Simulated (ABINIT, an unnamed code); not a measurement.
# K2LiAlH6 (Fm-3m): one start, several treatments of the self-energy, part 2 of 2

Aim: compare treatments of exchange, screening and correlation for the gap of K2LiAlH6 (Fm-3m).

ABINIT 10.8.3.22 (patched build); LDA and many-body steps on it, plane waves. Known limits of the many-body steps: not at the basis limit; coarse k mesh.

So far. Step 5 (G0W0, Hybertsen-Louie plasmon pole): Against G0W0 in ABINIT (2×2×2 mesh, 92 bands, screening to 114.3 eV, Godby-Needs plasmon pole), the gap moves by +0.096 eV. Step 6 (G0W0, Engel-Farid plasmon pole): Against G0W0 in ABINIT (2×2×2 mesh, 92 bands, screening to 114.3 eV, Godby-Needs plasmon pole), the gap moves by +0.001 eV.

## 7. One-shot COHSEX

This step: one-shot COHSEX on LDA, plane waves, norm-conserving pseudopotentials.

run.abi

```
acell 3*1.0 Angstrom
rprim 
  -0.000000000000 3.880349530400 3.880349530400
  3.880349530400 0.000000000000 3.880349530400
  3.880349530400 3.880349530400 0.000000000000
ntypat 4
znucl 19 3 13 1
natom 10
typat 1 1 2 3 4 4 4 4 4 4
xred 
  0.750000000000 0.750000000000 0.750000000000
  0.250000000000 0.250000000000 0.250000000000
  0.500000000000 0.500000000000 0.500000000000
  0.000000000000 -0.000000000000 -0.000000000000
  0.772107360000 0.227892640000 0.227892640000
  0.772107360000 0.227892640000 0.772107360000
  0.227892640000 0.772107360000 0.772107360000
  0.227892640000 0.772107360000 0.227892640000
  0.227892640000 0.227892640000 0.772107360000
  0.772107360000 0.772107360000 0.227892640000
pp_dirpath "pseudos"
pseudos "K.upf, Li.upf, Al.upf, H.upf"
ecut 33
ngkpt 2 2 2
nshiftk 1
shiftk 0 0 0
kptopt 1
chksymbreak 0
istwfk *1
occopt 1
irdwfk 1
optdriver 4
nband 92
gwcalctyp 7
ecutsigx 33
symsigma 1
nkptgw 2
kptgw 
  0.5000000000 0.5000000000 0.0000000000
  0.0000000000 0.0000000000 0.0000000000
bdgw 
  14 18
  14 19
ecuteps 4.2
irdscr 1
indata_prefix "in"
outdata_prefix "out"
tmpdata_prefix "tmp"
```

Run with:

```bash
abinit run.abi > log
```

Numbers of over 12 decimals in the logs are rounded to 6 here.

The program printed:

```text
.Version 10.8.3.22 of ABINIT. v10.8.2 released Aug 2026.

 Symmetries : space group Fm -3 m (#225); Bravais cF (face-center cubic)
[... echo of the input left out ...]
== DATASET  1 ==================================================================
-   mpi_nproc: 1, omp_nthreads: -1 (-1 if OMP is not activated)

--- !DatasetInfo
iteration_state: {dtset: 1, }
dimensions: {natom: 10, nkpt: 3, mband: 92, nsppol: 1, nspinor: 1, nspden: 1, mpw: 7144, }
cutoff_energies: {ecut:  33.0, pawecutdg:  -1.0, }
[...]
Band     E0 <VxcDFT>   SigX SigC(E0)      Z dSigC/dE  Sig(E)    E-E0       E
[...]
18   7.342  -8.598  -3.679  -4.616   1.000   0.000  -8.295   0.303   7.645
       19   7.342  -8.598  -3.679  -4.616   1.000   0.000  -8.295   0.303   7.645

== END DATASET(S) ==============================================================
================================================================================

 -outvars: echo values of variables after computation  --------
           etotal      0.0000000000E+00
            nband          92
             nkpt           3
          spgroup         225
 [... the other variables as echoed above ...]

 Calculation completed.
```

This step gave:

| Property | Result |
| --- | --- |
| quasiparticle gap on the points computed | 5.089 eV |
| starting gap on the mesh | 2.154 eV |
| k of the valence top | 0.5, 0.5, 0 |
| k of the conduction bottom | 0, 0, 0 |
| least direct quasiparticle gap on the computed points | 5.544 eV |

Against G0W0 in ABINIT (2×2×2 mesh, 92 bands, screening to 114.3 eV, Godby-Needs plasmon pole), the gap moves by +0.987 eV.

## 8. One-shot Hartree-Fock

This step: one-shot Hartree-Fock on LDA, plane waves, norm-conserving pseudopotentials.

run.abi, as its differences from that of step 7:

```diff
@@ -32,4 +32,4 @@
 optdriver 4
-nband 92
-gwcalctyp 7
+nband 19
+gwcalctyp 5
 ecutsigx 33
@@ -43,4 +43,4 @@
   14 19
-ecuteps 4.2
-irdscr 1
+ixc_sigma 40
+fftgw 31
 indata_prefix "in"
```

Run with:

```bash
abinit run.abi > log
```

The program printed:

```text
.Version 10.8.3.22 of ABINIT. v10.8.2 released Aug 2026.

 Symmetries : space group Fm -3 m (#225); Bravais cF (face-center cubic)
[... echo of the input left out ...]
== DATASET  1 ==================================================================
-   mpi_nproc: 1, omp_nthreads: -1 (-1 if OMP is not activated)

--- !DatasetInfo
iteration_state: {dtset: 1, }
dimensions: {natom: 10, nkpt: 3, mband: 19, nsppol: 1, nspinor: 1, nspden: 1, mpw: 7144, }
cutoff_energies: {ecut:  33.0, pawecutdg:  -1.0, }
[...]
Band     E0 <VxcDFT>   SigX SigC(E0)      Z dSigC/dE  Sig(E)    E-E0       E
[...]
18   7.342  -8.598  -3.679   0.000   1.000   0.000  -3.679   4.919  12.260
       19   7.342  -8.598  -3.679   0.000   1.000   0.000  -3.679   4.919  12.260

== END DATASET(S) ==============================================================
================================================================================

 -outvars: echo values of variables after computation  --------
           etotal      0.0000000000E+00
            nband          19
             nkpt           3
          spgroup         225
 [... the other variables as echoed above ...]

 Calculation completed.
```

This step gave:

* quasiparticle gap on the points computed: 9.529 eV
* starting gap on the mesh: 2.154 eV
* k of the valence top: 0.5, 0.5, 0
* k of the conduction bottom: 0, 0, 0
* least direct quasiparticle gap on the computed points: 10.02 eV

Against G0W0 in ABINIT (2×2×2 mesh, 92 bands, screening to 114.3 eV, Godby-Needs plasmon pole), the gap moves by +5.427 eV.

## 9. Screening, 2×2×2 mesh, 92 bands, screening to 114.3 eV

This step: RPA screening on LDA, plane waves, norm-conserving pseudopotentials.

run.abi, as its differences from that of step 8:

```diff
@@ -31,16 +31,14 @@
 irdwfk 1
-optdriver 4
-nband 19
-gwcalctyp 5
-ecutsigx 33
-symsigma 1
-nkptgw 2
-kptgw 
-  0.5000000000 0.5000000000 0.0000000000
-  0.0000000000 0.0000000000 0.0000000000
-bdgw 
-  14 18
-  14 19
-ixc_sigma 40
-fftgw 31
+optdriver 3
+nband 92
+ecuteps 4.2
+inclvkb 2
+awtr 1
+symchi 1
+gwcalctyp 2
+nfreqre 16
+freqremax 40 eV
+nfreqim 8
+spmeth 1
+nomegasf 120
 indata_prefix "in"
```

Run with:

```bash
abinit run.abi > log
```

The program printed:

```text
.Version 10.8.3.22 of ABINIT. v10.8.2 released Aug 2026.

 Symmetries : space group Fm -3 m (#225); Bravais cF (face-center cubic)
[... echo of the input left out ...]
== DATASET  1 ==================================================================
-   mpi_nproc: 1, omp_nthreads: -1 (-1 if OMP is not activated)

--- !DatasetInfo
iteration_state: {dtset: 1, }
dimensions: {natom: 10, nkpt: 3, mband: 92, nsppol: 1, nspinor: 1, nspden: 1, mpw: 7144, }
cutoff_energies: {ecut:  33.0, pawecutdg:  -1.0, }
electrons: {nelect:   3.00000000E+01, charge:   0.00000000E+00, occopt:   1.00000000E+00, tsmear:   1.00000000E-02, }

 SCREENING: Calculation of the susceptibility and dielectric matrices

 Based on a program developped by R.W. Godby, V. Olevano, G. Onida, and L. Reining.
 Incorporated in ABINIT by V. Olevano, G.-M. Rignanese, and M. Torrent.
.Using double precision arithmetic ; gwpc =  8

[... cell and pseudopotentials left out ...]
--------------------------------------------------------------------------------

 ==== K-mesh for the wavefunctions ====
 Number of points in the irreducible wedge :     3
[... list of points left out ...]
 Together with 48 symmetry operations and time-reversal symmetry
 yields     8 points in the full Brillouin Zone.

 ==== Q-mesh for the screening function ====
 Number of points in the irreducible wedge :     3
[... list of points left out ...]
 Together with 48 symmetry operations and time-reversal symmetry
 yields     8 points in the full Brillouin Zone.

 setmesh: FFT mesh size selected  =    40x   40x   40
          total number of points  =        64000

 vcoul_init : cutoff-mode = AUXILIARY_FUNCTION
 q-points for optical limit:   1
     1)      0.000010    0.000020    0.000030

- screening: taking advantage of time-reversal symmetry
- Maximum band index for partially occupied states nbvw = 15
- Remaining bands to be divided among processors   nbcw = 77
- Number of bands treated by each node ~77

 Number of electrons calculated from density =   30.0000; Expected =   30.0000
 average of density, n =  0.038044
 r_s =    1.8445
 omega_plasma =   18.8147 [eV]

 calculating chi0 at frequencies [eV] :
  1    0.000000E+00    0.000000E+00
  2    2.666667E+00    0.000000E+00
  3    5.333333E+00    0.000000E+00
[...]
23    0.000000E+00    4.791770E+01
 24    0.000000E+00    6.746864E+01

--------------------------------------------------------------------------------
  q-point number  1        q = ( 0.000000, 0.000000, 0.000000) [r.l.u.]
--------------------------------------------------------------------------------
[... chi0 elements left out ...]
  [... further frequencies ...]

 No. of calculated frequencies >  15, stop printing
 For q-point:  0.000010 0.000020 0.000030
  dielectric constant =   4.2468
  dielectric constant without local fields =   4.8419

  Average fulfillment of the sum rule on Im[epsilon] for q-point    1 :     60.18  [%]
[... wings left out ...]
  q-point number  2        q = ( 0.500000, 0.000000, 0.000000) [r.l.u.]
--------------------------------------------------------------------------------
[... chi0 elements left out ...]
  [... further frequencies ...]

 No. of calculated frequencies >  15, stop printing
  Average fulfillment of the sum rule on Im[epsilon] for q-point    2 :     66.55  [%]

 [... 1 further q-points ...]
```

Hardware: 1 MPI rank.

Numbers from this step:

| Property | Result |
| --- | --- |
| ε∞ with local fields, on this mesh, along the program's q direction | 4.247 |
| the same without local fields | 4.842 |
| plasma frequency | 18.81 eV |
| plane waves in the screening matrix | 331 |

## 10. G0W0, contour deformation

This step: G0W0 on LDA, plane waves, norm-conserving pseudopotentials.

run.abi, as its differences from that of step 9:

```diff
@@ -31,14 +31,16 @@
 irdwfk 1
-optdriver 3
+optdriver 4
 nband 92
+gwcalctyp 2
+ecutsigx 33
+symsigma 1
+nkptgw 2
+kptgw 
+  0.5000000000 0.5000000000 0.0000000000
+  0.0000000000 0.0000000000 0.0000000000
+bdgw 
+  14 18
+  14 19
 ecuteps 4.2
-inclvkb 2
-awtr 1
-symchi 1
-gwcalctyp 2
-nfreqre 16
-freqremax 40 eV
-nfreqim 8
-spmeth 1
-nomegasf 120
+irdscr 1
 indata_prefix "in"
```

Run with:

```bash
abinit run.abi > log
```

The program printed:

```text
.Version 10.8.3.22 of ABINIT. v10.8.2 released Aug 2026.

 Symmetries : space group Fm -3 m (#225); Bravais cF (face-center cubic)
[... echo of the input left out ...]
== DATASET  1 ==================================================================
-   mpi_nproc: 1, omp_nthreads: -1 (-1 if OMP is not activated)

--- !DatasetInfo
iteration_state: {dtset: 1, }
dimensions: {natom: 10, nkpt: 3, mband: 92, nsppol: 1, nspinor: 1, nspden: 1, mpw: 7144, }
cutoff_energies: {ecut:  33.0, pawecutdg:  -1.0, }
[...]
Band     E0 <VxcDFT>   SigX SigC(E0)      Z dSigC/dE  Sig(E)    E-E0       E
[...]
19   7.342  -8.598  -3.679  -3.312   0.798  -0.253  -7.316   1.283   8.624
       19   0.000   0.000   0.000  -0.002   0.000   0.000  -0.002  -0.002  -0.002

== END DATASET(S) ==============================================================
================================================================================

 -outvars: echo values of variables after computation  --------
           etotal      0.0000000000E+00
            nband          92
             nkpt           3
          spgroup         225
 [... the other variables as echoed above ...]

 Calculation completed.
```

Numbers from this step:

- G0W0 gap on the points computed: 4.077 eV
- starting gap on the mesh: 2.154 eV
- k of the valence top: 0.5, 0.5, 0
- k of the conduction bottom: 0, 0, 0
- least direct G0W0 gap on the computed points: 4.598 eV

Against G0W0 in ABINIT (2×2×2 mesh, 92 bands, screening to 114.3 eV, Godby-Needs plasmon pole), the gap moves by −0.025 eV.

## 11. Side by side

```
                               run   mesh  bands  screening cutoff (eV)  DFT gap (eV)  gap on the mesh (eV)  direct (eV)  ε∞ used
    G0W0, Godby-Needs plasmon pole  2×2×2     92                  114.3         2.154                 4.102        4.628     4.23
G0W0, Hybertsen-Louie plasmon pole  2×2×2     92                  114.3         2.154                 4.198        4.735     4.23
    G0W0, Engel-Farid plasmon pole  2×2×2     92                  114.3         2.154                 4.103        4.637     4.23
                   one-shot COHSEX  2×2×2     92                  114.3         2.154                 5.089        5.544     4.23
             one-shot Hartree-Fock  2×2×2      -                      -         2.154                 9.529       10.017        -
         G0W0, contour deformation  2×2×2     92                  114.3         2.154                 4.077        4.598     4.25
```

## 12. What came out

```
G0W0, Godby-Needs plasmon pole     : 4.102 eV
G0W0, Hybertsen-Louie plasmon pole : 4.198 eV
G0W0, Engel-Farid plasmon pole     : 4.103 eV
one-shot COHSEX                    : 5.089 eV
one-shot Hartree-Fock              : 9.529 eV
G0W0, contour deformation          : 4.077 eV
known limits                       : not at the basis limit; coarse k mesh
```

**Reading.** G0W0, Hybertsen-Louie plasmon pole: +0.096 eV against G0W0, Godby-Needs plasmon pole. G0W0, Engel-Farid plasmon pole: no change against G0W0, Godby-Needs plasmon pole. One-shot COHSEX: +0.987 eV against G0W0, Godby-Needs plasmon pole. One-shot Hartree-Fock: +5.427 eV against G0W0, Godby-Needs plasmon pole. G0W0, contour deformation: −0.025 eV against G0W0, Godby-Needs plasmon pole. Bare exchange alone opens the gap to 9.53 eV; against G0W0, correlation takes back 5.43 eV. Static COHSEX lies above G0W0: it lacks the factor Z and overstates the Coulomb hole of the filled states. Bands and cutoff are finite, so the gap is not at the basis limit. The miss can reach some tenths of an eV and take either sign; the mesh is an error of its own. In the G0W0 runs levels were corrected at 2 k points alone, so a gap called «on the mesh» is the least over those, and an edge elsewhere would be missed. The 2×2×2 mesh is coarse for this cell, which bears on the long-range parts of exchange and screening.

[Paths, hosts, dates, memory and timing lines, banners, echoed tables and standing remarks are left out of the program output.]

[Logs are printed without paths, hosts, clocks, repeated set-up lines and the standing remarks that a program may print on its own settings, such as how far it seeks lower states.]

[Runs of the session that timed out or met a known fault of the program may be left out.]

[Hosts, paths, dates, database ids (printed as entryN), source tags and the programs' standing remarks are cut or masked in the printed files.]

[G0W0 gaps are taken among the corrected bands and points alone; a level outside them can change the order at an edge.]

[Where the unnamed code stands beside ABINIT at settings called matched, ABINIT's density can come from a denser mesh and the files from another edition; pairs whose starting gaps differed by over 0.03 eV were left out, so agreement reads better than it is.]
